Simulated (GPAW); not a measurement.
## How BaZrO3 absorbs and reflects light

Wanted: where BaZrO3 starts to absorb, how strongly, and its refractive index.

Main program and level: GPAW 26.7.0; DFT, PBE, plane-wave PAW (GPAW data sets), scalar-relativistic, RPA, optical limit.

Report form: the programs' logs are mostly left out.

### Step 1. Starting point

Symmetry: Pm-3m, No. 221, cubic system. The conventional cell has a = 4.191 Å, b = 4.191 Å, c = 4.191 Å, α = 90.00°, β = 90.00°, γ = 90.00°. Ba has 12 O at 2.96 Å nearest. Nearest to Zr lie 6 O at 2.10 Å. O has 2 Zr at 2.10 Å and 4 Ba at 2.96 Å nearest. Farther neighbours and most contacts between anions are not listed.

As a file:

```cif
data_structure
_symmetry_space_group_name_H-M 'Pm-3m'
_symmetry_Int_Tables_number 221
_cell_length_a 4.1913
_cell_length_b 4.1913
_cell_length_c 4.1913
_cell_angle_alpha 90.000
_cell_angle_beta 90.000
_cell_angle_gamma 90.000
_cell_volume 73.63
loop_
_atom_site_label
_atom_site_type_symbol
_atom_site_symmetry_multiplicity
_atom_site_Wyckoff_symbol
_atom_site_fract_x
_atom_site_fract_y
_atom_site_fract_z
_atom_site_occupancy
Ba1 Ba 1 a 0.00000 0.00000 0.00000 1
Zr1 Zr 1 b 0.50000 0.50000 0.50000 1
O1 O 3 c 0.50000 0.50000 0.00000 1
```

### Step 2. Ground state

First the ground state: is it a metal or has it a gap?

This step: DFT, PBE, plane-wave PAW (GPAW data sets), scalar-relativistic, ground state (GPAW 26.7.0).

The input, gs.py:

```python
from ase import Atoms
from ase.dft.bandgap import bandgap
from gpaw import GPAW, PW, FermiDirac

atoms = Atoms(['Ba', 'Zr', 'O', 'O', 'O'],
              cell=[[4.191340000000, 0.000000000000, 0.000000000000],
                    [0.000000000000, 4.191340000000, 0.000000000000],
                    [0.000000000000, 0.000000000000, 4.191340000000]],
              scaled_positions=[[0.000000000000, 0.000000000000, 0.000000000000],
                                [0.500000000000, 0.500000000000, 0.500000000000],
                                [0.500000000000, 0.500000000000, 0.000000000000],
                                [0.500000000000, 0.000000000000, 0.500000000000],
                                [0.000000000000, 0.500000000000, 0.500000000000]],
              pbc=[True, True, True])
atoms.calc = GPAW(mode=PW(500), xc='PBE', kpts={'size': (5, 5, 5), 'gamma': True},
                  occupations=FermiDirac(0.05), maxiter=150, txt='gs.txt')
print('energy (eV)', atoms.get_potential_energy())
print('Fermi level (eV)', atoms.calc.get_fermi_level())
print('valence electrons', atoms.calc.get_number_of_electrons())
print('gap (eV)', bandgap(atoms.calc, output=None)[0])
print('direct gap (eV)', bandgap(atoms.calc, direct=True, output=None)[0])
atoms.calc.write('gs.gpw')
```

The run is started by

```console
> OMP_NUM_THREADS=1 python gs.py
```

Elapsed: 13 s, on 1 thread of Arm Neoverse V1, shared host; peak memory 0.16 GiB.

Read-outs, printed or worked out from the files:

```
energy                 : -40.08 eV
Fermi energy           : 8.201 eV
gap on the k-mesh      : 3.306 eV
direct gap on the mesh : 3.404 eV
electrons              : 40
```

There is a gap, 3.31 eV on this mesh (points off the mesh can give less), so no carriers' term is needed.

### Step 3. Bands for the response

At the fixed density, many empty bands are solved on the mesh of the response, since the spectrum sums over them.

This step: DFT, PBE, plane-wave PAW (GPAW data sets), scalar-relativistic, bands at fixed density (GPAW 26.7.0).

The input, nscf.py:

```python
from ase.dft.bandgap import bandgap
from gpaw import GPAW, FermiDirac

calc = GPAW('gs.gpw').fixed_density(kpts={'size': (7, 7, 7), 'gamma': True}, nbands=61, convergence={'bands': 55},
                                    occupations=FermiDirac(0.001), txt='nscf.txt')
print('gap (eV)', bandgap(calc, output=None)[0])
print('direct gap (eV)', bandgap(calc, direct=True, output=None)[0])
print('top band over the Fermi level (eV)', min(calc.get_eigenvalues(kpt=k)[54] for k in range(len(calc.get_ibz_k_points()))) - calc.get_fermi_level())
calc.write('full.gpw', mode='all')
```

The run is started by

```console
> OMP_NUM_THREADS=1 python nscf.py
```

Run time: 61 s. Hardware: 1 thread; peak memory 0.21 GiB.

Numbers from this step:

| Quantity | Value |
| --- | --- |
| gap on the k-mesh | 3.259 eV |

### Step 4. Dielectric function, RPA

Transitions between filled and empty bands, summed over the zone, give the optical response, so mesh, band count and broadening shape it.

The induced potential is part of this response.

This step: DFT, PBE, plane-wave PAW (GPAW data sets), scalar-relativistic, RPA, optical limit (GPAW 26.7.0).

The input, df.py:

```python
from gpaw.response.df import DielectricFunction

df = DielectricFunction('full.gpw', frequencies={'type': 'nonlinear', 'domega0': 0.03, 'omega2': 8},
                        ecut=50,
                        eta=0.15,
                        nbands=55,
                        txt='df.txt')
for direction in ['x']:
    df.get_dielectric_function(xc='RPA', direction=direction, filename=f'df_{direction}.csv')
```

The run is started by

```console
> OMP_NUM_THREADS=1 python df.py
```

The job ended after 13 s (1 thread; peak memory 0.35 GiB).

Numbers from this step:

| Property | Result |
| --- | --- |
| electronic dielectric constant ε∞, mean over x, y and z (by symmetry where fewer were run) | 4.595 |
| main peak of Im epsilon, first axis | 6.223 eV |

Values under the direct gap are tails of Lorentzian lines. Im ε, E ∥ x against photon energy; read off at these points:

```tsv
photon energy (eV)	Im ε, E ∥ x
0.000	0
0.250	0.00506
0.500	0.0102
0.750	0.0156
1.000	0.0214
1.250	0.0277
1.500	0.0348
1.750	0.0429
2.000	0.0525
2.250	0.0643
2.500	0.0795
2.750	0.100
3.000	0.133
3.250	0.207
3.500	0.382
3.750	0.515
4.000	0.789
4.250	1.12
4.500	1.86
4.750	3.05
4.887	3.65
5.000	3.44
5.250	2.83
5.500	3.69
5.750	5.32
6.000	6.09
6.250	7.36
6.500	6.86
6.750	4.46
7.000	3.66
7.250	3.75
7.500	4.16
7.750	5.59
7.847	6.18
8.000	5.95
8.250	4.63
8.500	4.07
8.750	3.72
9.000	4.53
9.250	5.77
9.350	5.89
9.500	5.64
9.750	4.77
10.000	4.91
10.250	4.25
10.500	4.05
10.750	3.05
11.000	2.11
11.250	1.67
11.500	1.71
11.750	1.27
12.000	1.00
12.250	0.867
12.500	0.862
12.750	0.812
13.000	0.947
13.250	1.24
13.500	1.64
13.599	1.68
13.750	1.64
```

Re ε, E ∥ x against photon energy:

```tsv
photon energy (eV)	Re ε, E ∥ x
0.0	4.59
0.5	4.61
1.0	4.66
1.5	4.76
2.0	4.90
2.5	5.11
3.0	5.45
3.5	5.95
4.0	6.57
4.5	7.32
5.0	6.12
5.5	7.38
6.0	6.39
6.5	2.41
7.0	2.72
7.5	3.72
8.0	1.96
8.5	1.49
9.0	2.78
9.5	0.476
10.0	-0.0847
10.5	-1.29
11.0	-1.54
11.5	-0.745
12.0	-0.339
12.5	0.298
13.0	0.839
13.5	0.869
```

The Im ε, E ∥ x has structure finer than the step of the table below, so its rows give means over 0.5 eV, whole bins alone (the curve runs from 0 to 14.0 eV). Peaks (eV: height): without local fields 4.89: 4.03, 6.18: 7.09, 7.85: 6.36, 9.28: 6.28, 13.51: 1.77; with local fields 6.23: 7.41, 7.85: 6.18, 9.35: 5.89.

Values under the direct gap are tails of Lorentzian lines. Table of Im ε, E ∥ x by photon energy; means over each step:

```tsv
photon energy (eV)	without local fields	with local fields
0.5	0.0109	0.0103
1.0	0.0227	0.0215
1.5	0.0371	0.0350
2.0	0.0563	0.0529
2.5	0.0862	0.0804
3.0	0.152	0.140
3.5	0.411	0.365
4.0	0.924	0.801
4.5	2.20	1.90
5.0	3.58	3.27
5.5	4.20	3.84
6.0	6.22	6.21
6.5	5.67	6.38
7.0	3.52	3.83
7.5	4.34	4.29
8.0	5.92	5.73
8.5	4.38	4.08
9.0	4.97	4.59
9.5	5.75	5.50
10.0	4.88	4.75
10.5	3.83	3.83
11.0	2.20	2.20
11.5	1.64	1.60
12.0	1.03	1.03
12.5	0.866	0.849
13.0	1.01	0.965
13.5	1.68	1.58
```

Reflectivity at normal incidence, E ∥ x against photon energy; read off at these points:

```tsv
photon energy (eV)	reflectivity at normal incidence, E ∥ x (%)
0.000	13.2
0.250	13.2
0.500	13.3
0.750	13.4
1.000	13.5
1.250	13.6
1.500	13.8
1.750	14.0
2.000	14.3
2.250	14.6
2.500	15.0
2.750	15.4
3.000	16.0
3.250	16.8
3.500	17.6
3.750	18.4
4.000	19.5
4.250	20.6
4.500	22.1
4.750	23.9
4.793	24.0
5.000	22.0
5.250	21.4
5.500	24.7
5.750	26.7
6.000	28.1
6.250	30.6
6.500	30.6
6.750	23.6
7.000	18.6
7.250	19.0
7.500	20.8
7.750	25.6
8.000	28.4
8.087	28.8
8.250	26.0
8.500	22.0
8.750	19.6
9.000	22.1
9.250	27.9
9.500	31.1
9.750	30.4
10.000	31.1
10.250	35.1
10.500	36.7
10.750	41.0
10.955	42.5
11.000	42.3
11.250	34.7
11.500	31.4
11.633	33.8
11.750	32.9
12.000	26.4
12.250	17.5
12.500	10.3
12.750	6.17
13.000	4.96
13.250	6.06
13.500	10.1
13.750	12.4
```

Table of refractive index n and extinction k by photon energy:

```tsv
photon energy (eV)	n	k
0.0	2.14	0
0.5	2.15	0.00238
1.0	2.16	0.00496
1.5	2.18	0.00798
2.0	2.21	0.0119
2.5	2.26	0.0176
3.0	2.33	0.0286
3.5	2.44	0.0783
4.0	2.57	0.154
4.5	2.73	0.341
5.0	2.56	0.672
5.5	2.80	0.660
6.0	2.76	1.10
6.5	2.20	1.56
7.0	1.91	0.959
7.5	2.16	0.964
8.0	2.03	1.47
8.5	1.71	1.19
9.0	2.01	1.12
9.5	1.75	1.61
10.0	1.55	1.58
10.5	1.22	1.66
11.0	0.733	1.44
11.5	0.748	1.14
12.0	0.600	0.835
12.5	0.778	0.554
13.0	1.03	0.462
13.5	1.17	0.703
```

Optical constants at common wavelengths, from n + ik = √ε:

```tsv
wavelength (nm)	n	k	R (%)	1/α
1550	2.15	0.004	13.4	32 µm
800	2.18	0.008	13.8	7.7 µm
633	2.21	0.011	14.2	4.4 µm
405	2.35	0.031	16.2	1.0 µm
365	2.42	0.063	17.3	464 nm
308	2.57	0.161	19.6	152 nm
193	2.31	1.507	30.2	10 nm
```

Below the direct gap, k and the depth come from the tails of the Lorentzian lines, not from transitions.

Rows near the edge hang on the gap, which this functional as a rule makes too small, and phonon-assisted absorption is left out.

### Step 5. Summary of results

```
electronic dielectric constant ε∞, mean over x, y and z (by symmetry where fewer were run) (RPA) : 4.59
main peak of Im epsilon, first axis                                                              : 6.22 eV
```

What this shows: At this level (PBE, RPA) BaZrO3 has ε∞ = 4.59 and n = 2.15 at 1550 nm, and Im ε peaks at 6.2 eV. On the mesh the gap is 3.26 eV and the least direct gap 3.40 eV, so on this mesh the band edges lie at different points. Local fields change the static value along x from 4.81 to 4.59 (-5 %). Distinct maxima of Im ε, read by a parabola through the highest points, lie at 6.22 eV (7.4), 7.87 eV (6.2), 9.33 eV (5.9) and 10.06 eV (5.0). Excitons and phonon-assisted transitions are missing; PBE gaps are as a rule too small, which pulls the onset down and ε∞ up. Spin-orbit coupling is left out although heavy atoms are present. The sum runs over mesh points, so small or evenly spaced maxima can still be ripples of the mesh. In this version of GPAW the matrix elements of the optical limit are incomplete, which can lower ε − 1 by up to a tenth where first-row anions or d states rule, and shift it by more in d metals.

[Machine, clock and banner lines and Python warnings are left out of the logs.]

[Logs are printed without paths, hosts, clocks, repeated set-up lines and the standing remarks that a program may print on its own settings, such as how far it seeks lower states.]

[Hosts, paths, dates, database ids (printed as entryN), source tags and the programs' standing remarks are cut or masked in the printed files.]
